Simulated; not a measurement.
# Calculated records

### GaP (F-43m): thermal expansion from first principles

It takes space group F-43m (No. 216, cubic). The conventional cell has a = 5.391 Å, b = 5.391 Å, c = 5.391 Å, α = 90.00°, β = 90.00°, γ = 90.00°. Nearest to Ga lie 4 P at 2.33 Å. P has 4 Ga at 2.33 Å nearest. Farther neighbours are not listed.

* method: DFT LDA, scalar-relativistic, plane waves, PAW
* program: unnamed code
* settings of one run: cutoff 487.2 eV, 12×12×12 k-mesh, fixed occupations, highest temperature 800 K, menu sort converge, 4×4×4 q-mesh
* cost: 7 runs, 21 min in all on 4 threads of Intel Xeon Platinum 8559C (Emerald Rapids), shared host (the runs of this entry)
* notes: The program’s warnings: phonon interpolation lacks quadrupole term and thermal expansion settings.
* settings of these figures: LDA, 487.2 eV, k 12×12×12, q 4×4×4
* volume expansion coefficient at 298 K: 14.94 1e-6/K
* C_P at 298 K: 21.77 J/mol-atom/K
* entropy at 298 K: 25.94 J/mol-atom/K
* isothermal bulk modulus at 298 K: 86.73 GPa
* Grüneisen parameter at 298 K: 0.7090
* volume at 298 K: 19.72 Å³/atom
* principal linear expansion coefficients at 298 K: 4.98, 4.98, 4.98 1e-6/K

Near room temperature GaP expands by 14.9 × 10⁻⁶/K in volume by LDA, with C_P = 21.8 J/(mol K) per mole of atoms and B_T = 86.7 GPa. At low temperature the volume shrinks on warming, because modes with negative Grüneisen parameters outweigh the rest; the coefficient turns positive near 60 K.

[Hosts, paths, dates, database ids (printed as entryN), source tags and the programs' standing remarks are cut or masked in the printed files.]

[A step with changed settings may run another functional than the one named; its input shows which.]
